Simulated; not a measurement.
# What other settings do to the phonons of Li (P6/mmm, 3 atoms in the cell)

Wanted: the effect of changed and faulty phonon settings on Li (P6/mmm, 3 atoms in the cell).

Program: an electronic-structure code. Level of theory: DFT PBEsol+D4, scalar-relativistic, plane waves, PAW. Results are calculated unless marked as measured.

This is not the structure that Li takes at ambient pressure and room temperature (bcc); it is a model or a phase of other conditions.

### 1. The structure

The structure is hexagonal, space group P6/mmm (No. 191). The conventional cell has a = 4.915 Å, b = 4.915 Å, c = 2.882 Å, α = 90.00°, β = 90.00°, γ = 120.00°. Nearest to Li lie 14 Li at 2.88 to 3.18 Å. Nearest to Li lie 11 Li at 2.84 to 3.18 Å.

### 2. Linear response at the zone centre

The cell comes from relaxations at this level that are not shown. The zone centre comes first: it holds the modes that light can see, as far as symmetry allows. No field response is asked, since the mesh shows no gap.

input.yaml reads:

```yaml
crystal:
  lattice:
    - [4.9149310094, 0.0, 0.0]
    - [-2.4574655047, 4.256455112, 0.0]
    - [0.0, 0.0, 2.8822033485]
  atoms:
    - { symbol: Li, position: [0.0, 0.0, 0.0] }
    - { symbol: Li, position: [0.6666666667, 0.3333333333, 0.5] }
    - { symbol: Li, position: [0.3333333333, 0.6666666667, 0.5] }
kpoints:
  mp_grid: { grid: [10, 10, 16] }
hamiltonian:
  xc: pbesol
  dispersion: d4
scf:
  occupations: { method: methfessel_paxton, width: 0.15 }
output:
  eigenvalues: true
phonons:
  method: dfpt
```

Launch:

```sh
$ dft run input.yaml --threads 4 --pin off --max-ram 7168MiB --backend cpu --events-out ev --progress --plain --runs-dir out
```

Numbers of over 12 decimals in the logs are rounded to 6 here.

What it wrote:

```text
zone centre: on kpoints.mp_grid the ground state, and the responses unless they are solved on pairs of k-points, stand on 279 of the mesh's 1600 k-points, reduced under 4 symmetry operations, with k and −k counted as one. Each operation leaves every solved displacement unchanged or reverses it
Engine: dft, aarch64-unknown-linux-gnu
Pseudopotentials: kind: paw
Pseudopotential: Li, paw, valence charge 3, recommended cutoff 420 eV (normal), Li.paw
Functional definition: PBEsol
  exchange = pbesol_x
  correlation = pbesol_c
Crystal: 3 atoms, lattice volume = 60.296 Å³
Basis set: ecut = 420 eV, 1155 PW (Γ), exchange–correlation on 72×72×40 points (8 copies of the dense FFT grid, shifted against one another)
Bands: 9, of which v1, the nominal top of the filled ones, is band 5 counted from 1 (4 counted from 0)
Symmetry: 24 space group operations
k-points: 279 of 1600 (irreducible under 4 space group operations, time reversal used)
Non-local potential: Li, projectors of the file, l = 0: 3, l = 1: 2, l = 2: 1
PAW form: soft (Blöchl's): semilocal exchange-correlation on the pseudo side does not see the compensation charge
PAW one-centre angular grid: Li, 110 points (default); XC on 64 Gauss nodes
Initial density: superposition of atomic densities (neutral atoms: chi_scale 0, normalization atom), corrected by the library's trained network
Initial wavefunctions: pseudopotential atomic-orbital guess
Functional: x = pbesol(κ = 0.804, μ = 0.123457), c = pbesol(β = 0.046)
SCF iter   1: F=—  HF=-608.994212 eV  |F-HF|=—  |Δ(HF+E_count)|=         —  Δρ=1.77e-3  dr2=1.84e-3  ethr=1.77e-3  ⟨swp⟩=4.0  Hψ=14574  notcnv=0
preconditioner: auto → none  [metal: Δε(μ)=0.034 eV  Ē_g=5.231 eV  σ=0.150 eV  W_gap=0.19  n_scr=6 (ndim 8)  ℏωp=8.3 eV  f_vac=0.000  D(μ)=1.56/eV (n_scr^D=6)  sad-step TF]
SCF iter   2: F=—  HF=-608.992379 eV  |F-HF|=—  |Δ(HF+E_count)|=   1.83e-3  S|Δr|=    0.00e0  Δρ=9.38e-4  dr2=7.81e-4  ethr=2.05e-5  ⟨swp⟩=2.0  Hψ=5598  notcnv=0
SCF iter   3: F=—  HF=-608.991925 eV  |F-HF|=—  |Δ(HF+E_count)|=   4.53e-4  S|Δr|=    0.00e0  Δρ=8.16e-5  dr2=7.92e-6  ethr=8.68e-6  ⟨swp⟩=2.3  Hψ=3680  notcnv=0
SCF iter   4: F=—  HF=-608.991923 eV  |F-HF|=—  |Δ(HF+E_count)|=   2.11e-6  S|Δr|=    0.00e0  Δρ=2.59e-5  dr2=6.44e-7  ethr=8.80e-8  ⟨swp⟩=1.9  Hψ=2889  notcnv=0
SCF iter   5: F=—  HF=-608.991923 eV  |F-HF|=—  |Δ(HF+E_count)|=   6.81e-8  S|Δr|=    0.00e0  Δρ=3.78e-6  dr2=1.26e-8  ethr=7.15e-9  ⟨swp⟩=1.0  Hψ=2434  notcnv=0
SCF iter   6: F=—  HF=-608.991923 eV  |F-HF|=—  |Δ(HF+E_count)|=   2.17e-9  S|Δr|=    0.00e0  Δρ=2.95e-7  dr2=6.88e-11  ethr=1.40e-10  ⟨swp⟩=1.1  Hψ=2457  notcnv=0
SCF iter   7: F=-608.991923 eV  HF=-608.991923 eV  |F-HF|=0.00e0  |Δ(HF+E_count)|=  3.76e-11  S|Δr|=    0.00e0  Δρ=1.50e-8  dr2=1.42e-13  ethr=1.00e-12  ⟨swp⟩=4.8  Hψ=8431  notcnv=0
SCF 1 converged in 7 iterations: F = -608.991923 eV  dr2 = 1.42e-13
  greatest PAW one-centre occupation: 1.000 electrons in one spin orbital (limit 2), on the Li atom at site 0 (counted from 0), in its partial waves of l = 0
DFPT response loops at Γ: preconditioner auto → Kerker (q_TF=auto, 1.987 Å⁻¹) (partly filled bands, converged f_vac=0.000); β = 1.00, the filter's whole step (`scf.mixing.beta` (0.50) is not read by the response loops under this deck's `scf.mixing.preconditioner`; to damp them name `kerker` or `kerker_dos`, under which they read `scf.mixing.beta`, and type it under 1.00, their step now; both keys bind the ground state too); Broyden in place of MSR1
SCF converged after 7 iterations
Stability not checked: this state was not tested for a lower state beside it, because cold or Methfessel-Paxton smearing, or corrected tetrahedra, fill the levels in a way that the test cannot read (fill_not_monotonic; see scf.lower_state_search)
Free energy (F): -608.991923 eV
Harris-Foulkes:  -608.991923 eV  (|F-HF|=0.00e0)
Internal energy: -608.991368 eV  (E = F + TS)
E sigma→0 (E₀):  -608.991785 eV
Entropy (-TS):   -0.000555 eV (-0.185 meV/atom)
Fermi energy:    1.066893 eV
Step filling:    the computed levels leave a gap of 0.0000 eV = 0.0 smearing widths at the electron count; against every level under it full and every level over it empty, smearing changes F+E_penalty+E_count by +0.548 meV and its σ→0 estimate by +0.687 meV
--- Per-component energies (eV) ---
  E_band       = -270.303878
  E_kinetic    = 63.590780
  E_local      = -395.580873  (includes V_loc(G=0)·N_el)
  E_nonlocal   = -99.578163
  E_hartree    = 117.280170
  E_xc         = -29.712213
  E_vxc        = -38.470295  (∫ρ·V_xc dr)
  E_paw        = -58.771179  (= ΣΔE_a)
  E_vpaw       = -34.825726  (= ΣTr[D̂ρ^β])
  E_aug_tail   = 0.000058  (compensation charges beyond the density's cutoff)
  E_ewald      = -206.186177
  E_disp       = -0.033772  (pairwise vdW)
  E_smearing   = -0.000555  (= −TS)
  E_closure    = 0.000000  (closes the sum)
  Σ components = -608.991923   (vs F -608.991923, Δ=0.00e0)
--- Band table (eV; the first three rows and the last of 279) ---
  k-point 0: bands = ["-44.9349", "-44.9124", "-44.8098", "-2.5242", "3.1635", "3.1635", "3.2223", "3.2223", "6.9447"]
  k-point 1: bands = ["-44.9344", "-44.9120", "-44.8093", "-2.4718", "3.2312", "3.2312", "3.2918", "3.2918", "6.8223"]
  k-point 2: bands = ["-44.9330", "-44.9108", "-44.8081", "-2.3146", "3.4339", "3.4339", "3.5005", "3.5005", "6.4198"]
  k-point 278: bands = ["-44.9148", "-44.9079", "-44.7982", "1.6279", "1.7646", "3.1430", "4.3149", "4.7345", "5.4805"]
--- Phonons (Γ-DFPT): 4 representative perturbations + reference, on 279 of 1600 k-points (Σ response iterations 12) ---
  k mesh reduced under 4 symmetry operations, with k and −k counted as one. Each operation leaves every solved displacement unchanged or reverses it
  ASR residual: 3.212e-6 → 0.000e0 eV/Å²; symmetrization residual: 6.506e-8 eV/Å²
  pairwise dispersion correction: d4 (s6 = 1.0, s8 = 1.71885698, s9 = 1.0, a1 = 0.47901421, a2_bohr = 5.96771589), with the weights of each atom's references fixed at the reference crystal's, and the forces and stress that the weights' published response gives there kept as a pressure on the atom's counted neighbours (hamiltonian.dispersion)
  ASR residual per site (eV/Å²): 3.21e-6 1.96e-6 1.96e-6
  Γ frequencies (cm⁻¹): -100.62 0.00 0.00 0.00 170.11 272.47 272.47 308.85 308.85
  non-analytic LO–TO correction: not included (Born effective charges unavailable; polar crystals: no LO–TO splitting at Γ)
```

Elapsed: 27 s, on 4 threads of Arm Neoverse N1, shared host; peak memory 0.7 GiB; 79 s of CPU time.

Reading the cycles: dr2 is the Hartree energy of the density residual (eV), the measure of convergence; HF is the Harris–Foulkes estimate of the energy, which meets the free energy F at convergence.

This step gave:

```yaml
volume_per_atom: 20.10 Å³
gap_on_the_k_mesh: 0 eV
sum_rule_residual_before_enforcement: 3.21e-6 eV/Å²
point_group: 6/mmm
highest_optical_mode_at_the_zone_centre_no_lo_to_term: 308.9 cm⁻¹
lowest_optical_zone_centre_mode: -100.6 cm⁻¹
```

Patterns of degenerate modes are one choice out of their space. Modes at Γ (negative means imaginary):

```
mode  frequency (cm⁻¹)  symmetry
   1            -100.6       B1g
   2               0.0  acoustic
   3               0.0  acoustic
   4               0.0  acoustic
   5             170.1       A2u
   6             272.5       E1u
   7             272.5       E1u
   8             308.9       E2g
   9             308.9       E2g
```

Displacements in mode 1 (-100.6 cm⁻¹), the largest set to 1:
```
Li1  0.00  0.00  0.00
Li2  0.00  0.00  1.00
Li3  0.00  0.00 -1.00
```

Displacements in mode 5 (170.1 cm⁻¹), the largest set to 1:
```
Li1  0.00  0.00  1.00
Li2  0.00  0.00 -0.50
Li3  0.00  0.00 -0.50
```

Before it was imposed, the acoustic sum rule was missed by 3.2e-6 eV/Å². Small misses are needed for a sound result but don't prove that mesh and cutoff are converged. The lowest optical mode is imaginary, 100.6i cm⁻¹, so the energy falls along it.

### 3. The dispersion

Stability and thermal properties need the whole zone. Linear response on a 2×2×4 q mesh gives force constants as far as a supercell of that size would.

Changes to input.yaml since step 2:

```diff
@@ -20 +20,9 @@
   method: dfpt
+  qmesh: [2, 2, 4]
+  temperatures: { t_max: 1000, t_step: 50 }
+  qpath:
+    path:
+      - [[0.0, 0.0, 0.0], [0.5, 0.0, 0.0], [0.33333333, 0.33333333, 0.0], [0.0, 0.0, 0.0], [0.0, 0.0, 0.5], [0.5, 0.0, 0.5], [0.33333333, 0.33333333, 0.5], [0.0, 0.0, 0.5]]
+      - [[0.5, 0.0, 0.5], [0.5, 0.0, 0.0]]
+      - [[0.33333333, 0.33333333, 0.5], [0.33333333, 0.33333333, 0.0]]
+    npoints: 10
```

What it wrote:

```text
[...]
Crystal: 3 atoms, lattice volume = 60.296 Å³
Basis set: ecut = 420 eV, 1155 PW (Γ), exchange–correlation on 72×72×40 points (8 copies of the dense FFT grid, shifted against one another)
Bands: 9, of which v1, the nominal top of the filled ones, is band 5 counted from 1 (4 counted from 0)
Symmetry: 24 space group operations
k-points: 126 of 1600
[...]
SCF iter   1: F=—  HF=-608.994209 eV  |F-HF|=—  |Δ(HF+E_count)|=         —  Δρ=1.77e-3  dr2=1.84e-3  ethr=1.77e-3  ⟨swp⟩=4.0  Hψ=6589  notcnv=0
[...]
SCF iter   7: F=-608.991923 eV  HF=-608.991923 eV  |F-HF|=2.27e-13  |Δ(HF+E_count)|=  3.75e-11  S|Δr|=    0.00e0  Δρ=1.53e-8  dr2=1.50e-13  ethr=1.00e-12  ⟨swp⟩=4.8  Hψ=3841  notcnv=0
SCF 1 converged in 7 iterations: F = -608.991923 eV  dr2 = 1.50e-13
[...]
phonons: the bands overlap, so this run is a metal and interpolates without the dipole-dipole term. If the crystal is really an insulator or semiconductor, its LO-TO splitting is missing
NSCF: frozen V_eff on 126 k-points
[...]
DFPT response loops at q = (0, 0, 0) (fractional): preconditioner auto → Kerker (q_TF=auto, 1.987 Å⁻¹) (partly filled bands, converged f_vac=0.000); β = 1.00, the filter's whole step (`scf.mixing.beta` (0.50) is not read by the response loops under this deck's `scf.mixing.preconditioner`; to damp them name `kerker` or `kerker_dos`, under which they read `scf.mixing.beta`, and type it under 1.00, their step now; both keys bind the ground state too); Broyden in place of MSR1
[...]
SCF converged after 7 iterations
[...]
Free energy (F): -608.991923 eV
[...]
Internal energy: -608.991368 eV  (E = F + TS)
E sigma→0 (E₀):  -608.991785 eV
Entropy (-TS):   -0.000555 eV (-0.185 meV/atom)
Fermi energy:    1.066893 eV
[...]
--- Band table (eV; the first three rows and the last of 126) ---
[...]
--- Phonons (Γ-DFPT): 4 representative perturbations + reference (Σ response iterations 12) ---
  ASR residual: 3.279e-6 → 0.000e0 eV/Å²; symmetrization residual: 7.019e-8 eV/Å²
[...]
ASR residual per site (eV/Å²): 3.28e-6 2.03e-6 2.03e-6
  Γ frequencies (cm⁻¹): -100.62 0.00 0.00 0.00 170.11 272.47 272.47 308.85 308.85
--- Phonons (arbitrary-q DFPT): 6 irreducible q on the 2×2×4 mesh ---
  q = [0.0000, 0.0000, 0.0000] (star 1, of the zone-centre solve; hermiticity 9.16e-8, symmetrization 4.97e-13): -100.62 -0.00 -0.00 0.00 170.11 272.47 272.47 308.85 308.85
  q = [0.0000, 0.0000, 0.2500] (star 2, 4 solved perturbations in 1440 linear systems a pass and spin channel, the states on 496 of 1600 k-point pairs; hermiticity 1.20e-7, symmetrization 6.61e-13): 60.06 60.06 204.17 219.09 256.81 256.81 289.17 309.43 309.43
[...]
q = [0.0000, -0.5000, 0.0000] (star 3, 6 solved perturbations on 279 of 1600 k-point pairs; hermiticity 6.77e-7, symmetrization 3.21e-14): -64.66 57.90 141.93 159.83 164.03 190.85 231.11 263.41 329.80
[...]
sum rule: each row above includes the acoustic sum rule's correction from the zone centre's row sums; it moved no ω² by more than (0.36 cm⁻¹)²
  mesh force constants: q→R imaginary residual 7.15e-18; ASR residual 3.279e-6 → 0.000e0 eV/Å²; symmetrization residual 8.882e-16 eV/Å²
  interpolated dispersion: 93 rows × 9 modes
  density of states and harmonic sums: on the 16×16×24 q-mesh, interpolated from the force constants of a 2×2×4 supercell (no non-analytic term)
  largest difference from the sums on the solved wave vectors: F 5.77e-2 eV, S 8.31e-5 and C_V 2.57e-5 eV/K
  zero-point energy: 0.120389 eV/cell   skipped modes (ω ≤ 0): 74, of them read as no rigid motion or as one in doubt: 71 (1.423e-1 modes/cell left out, lowest -100.62 cm⁻¹)   left out of the sums: 1.59e-2 of the cell's modes: C_V's classical limit lies that fraction below 3 k_B per atom; for a crystal, a wire or a layer, F and S can be off by more, and a phonons.interpolated_qmesh denser along its periods is the remedy for the sampling
```

The job ended after 3 min (4 threads; peak memory 0.88 GiB; 9.6 min of CPU time).

This step gave:

| Item | Value |
| --- | --- |
| sum-rule residual before enforcement | 3.28e-6 eV/Å² |
| lowest frequency on the path | -100.6 cm⁻¹ |
| highest frequency on the path or at a solved wavevector | 358.1 cm⁻¹ |
| lowest mode on the q mesh (acoustic modes at Γ apart) | -100.6 cm⁻¹ |

Frequencies (cm⁻¹) solved at each irreducible wavevector; negative means imaginary. Frequencies by wavevector, by row:

```csv
q in reciprocal lattice units,star,mode 1,mode 2,mode 3,mode 4,mode 5,mode 6,mode 7,mode 8,mode 9
0 0 0,1,-100.6,0,0,0,170.1,272.5,272.5,308.9,308.9
0 0 0.25,2,60.1,60.1,204.2,219.1,256.8,256.8,289.2,309.4,309.4
0 0 -0.5,1,146,146,232.7,232.7,303.6,332.6,332.6,339.9,345.2
0 -0.5 0,3,-64.7,57.9,141.9,159.8,164,190.8,231.1,263.4,329.8
0 -0.5 0.25,6,137.5,139.9,199,212.9,214.7,242.6,250,293.7,323.5
0 -0.5 -0.5,3,74.6,151.4,176.5,207.2,236.4,313.6,314.2,324.2,346
```

Symmetry leaves 6 wavevectors to solve. The lowest mode among them, the acoustic zeros apart, lies at Γ and is imaginary, 100.6i cm⁻¹, so the energy falls along it.

### 4. Test: a larger cell

The change under test: a larger cell. A larger cell should soften most modes. Against the base run the input also has a 2×2×2 q mesh and a cap on SCF iterations.

Changes to input.yaml since step 3:

```diff
@@ -2,5 +2,5 @@
   lattice:
-    - [4.9149310094, 0.0, 0.0]
-    - [-2.4574655047, 4.256455112, 0.0]
-    - [0.0, 0.0, 2.8822033485]
+    - [5.2098268699, 0.0, 0.0]
+    - [-2.6049134349, 4.5118424187, 0.0]
+    - [0.0, 0.0, 3.0551355494]
   atoms:
@@ -16,2 +16,3 @@
   occupations: { method: methfessel_paxton, width: 0.15 }
+  max_iter: 50
 output:
@@ -20,3 +21,3 @@
   method: dfpt
-  qmesh: [2, 2, 4]
+  qmesh: [2, 2, 2]
   temperatures: { t_max: 1000, t_step: 50 }
```

What it wrote:

```text
Engine: dft, aarch64-unknown-linux-gnu
Pseudopotentials: kind: paw
Pseudopotential: Li, paw, valence charge 3, recommended cutoff 420 eV (normal), Li.paw
Functional definition: PBEsol
  exchange = pbesol_x
  correlation = pbesol_c
Crystal: 3 atoms, lattice volume = 71.814 Å³
Basis set: ecut = 420 eV, 1397 PW (Γ), exchange–correlation on 72×72×48 points (8 copies of the dense FFT grid, shifted against one another)
Bands: 9, of which v1, the nominal top of the filled ones, is band 5 counted from 1 (4 counted from 0)
Symmetry: 24 space group operations
k-points: 126 of 1600
Non-local potential: Li, projectors of the file, l = 0: 3, l = 1: 2, l = 2: 1
PAW form: soft (Blöchl's): semilocal exchange-correlation on the pseudo side does not see the compensation charge
PAW one-centre angular grid: Li, 110 points (default); XC on 64 Gauss nodes
Initial density: superposition of atomic densities (neutral atoms: chi_scale 0, normalization atom), corrected by the library's trained network
Initial wavefunctions: pseudopotential atomic-orbital guess
Functional: x = pbesol(κ = 0.804, μ = 0.123457), c = pbesol(β = 0.046)
SCF iter   1: F=—  HF=-608.921589 eV  |F-HF|=—  |Δ(HF+E_count)|=         —  Δρ=1.57e-3  dr2=1.58e-3  ethr=1.77e-3  ⟨swp⟩=4.1  Hψ=6599  notcnv=0
preconditioner: auto → none  [metal: Δε(μ)=0.049 eV  Ē_g=4.710 eV  σ=0.150 eV  W_gap=0.27  n_scr=6 (ndim 8)  ℏωp=7.6 eV  f_vac=0.000  D(μ)=1.70/eV (n_scr^D=8)  sad-step TF]
SCF iter   2: F=—  HF=-608.919742 eV  |F-HF|=—  |Δ(HF+E_count)|=   1.85e-3  S|Δr|=    0.00e0  Δρ=8.04e-4  dr2=6.65e-4  ethr=1.75e-5  ⟨swp⟩=2.0  Hψ=2541  notcnv=0
SCF iter   3: F=—  HF=-608.919313 eV  |F-HF|=—  |Δ(HF+E_count)|=   4.29e-4  S|Δr|=    0.00e0  Δρ=6.66e-5  dr2=8.02e-6  ethr=7.38e-6  ⟨swp⟩=2.1  Hψ=1641  notcnv=0
SCF iter   4: F=—  HF=-608.919310 eV  |F-HF|=—  |Δ(HF+E_count)|=   2.55e-6  S|Δr|=    0.00e0  Δρ=2.13e-5  dr2=6.45e-7  ethr=8.91e-8  ⟨swp⟩=1.9  Hψ=1296  notcnv=0
SCF iter   5: F=—  HF=-608.919310 eV  |F-HF|=—  |Δ(HF+E_count)|=   8.15e-8  S|Δr|=    0.00e0  Δρ=3.34e-6  dr2=1.48e-8  ethr=7.16e-9  ⟨swp⟩=1.0  Hψ=1101  notcnv=0
SCF iter   6: F=—  HF=-608.919310 eV  |F-HF|=—  |Δ(HF+E_count)|=  5.95e-10  S|Δr|=    0.00e0  Δρ=2.90e-7  dr2=9.33e-11  ethr=1.65e-10  ⟨swp⟩=1.1  Hψ=1113  notcnv=0
SCF iter   7: F=-608.919310 eV  HF=-608.919310 eV  |F-HF|=1.14e-13  |Δ(HF+E_count)|=  3.37e-11  S|Δr|=    0.00e0  Δρ=1.86e-8  dr2=2.21e-13  ethr=1.00e-12  ⟨swp⟩=5.0  Hψ=3837  notcnv=0
SCF 1 converged in 7 iterations: F = -608.919310 eV  dr2 = 2.21e-13
[...]
phonons: the bands overlap, so this run is a metal and interpolates without the dipole-dipole term. If the crystal is really an insulator or semiconductor, its LO-TO splitting is missing
NSCF: frozen V_eff on 126 k-points
WARN: eigensolver did not converge in 2 slots of this pass, the one above among them; of largest residual over every band (k=17): 1 band(s) unlocked (lowest unlocked band 8, counted from 0; max residual 4.02e-5 eV among the unlocked bands, 4.02e-5 eV over every band); of lowest unlocked band (k=16): band 8
NSCF: frozen V_eff on 279 k-points
DFPT response loops at q = (0, 0, 0) (fractional): preconditioner auto → Kerker (q_TF=auto, 1.930 Å⁻¹) (partly filled bands, converged f_vac=0.000); β = 1.00, the filter's whole step (`scf.mixing.beta` (0.50) is not read by the response loops under this deck's `scf.mixing.preconditioner`; to damp them name `kerker` or `kerker_dos`, under which they read `scf.mixing.beta`, and type it under 1.00, their step now; both keys bind the ground state too); Broyden in place of MSR1
NSCF: frozen V_eff on 558 k-points
DFPT response loops at q = (0, 0, -0.5) (fractional): mixed as the last ones told, above
NSCF: frozen V_eff on 558 k-points
DFPT response loops at q = (0, -0.5, 0) (fractional): mixed as the last ones told, above
NSCF: frozen V_eff on 558 k-points
DFPT response loops at q = (0, -0.5, -0.5) (fractional): mixed as the last ones told, above
```

It took 1.9 min on 4 threads; peak memory 0.7 GiB.

The run was cut off at the time limit after its SCF cycle had converged; no result of it is taken.

The program's message: “Warning: RAYON”

The fault put into the input: a cell 6 % too long on each side.

[end of part 1 of 2]

[Logs are printed without paths, hosts, clocks, repeated set-up lines and the standing remarks that a program may print on its own settings, such as how far it seeks lower states.]

[Hosts, paths, dates, database ids (printed as entryN), source tags and the programs' standing remarks are cut or masked in the printed files.]
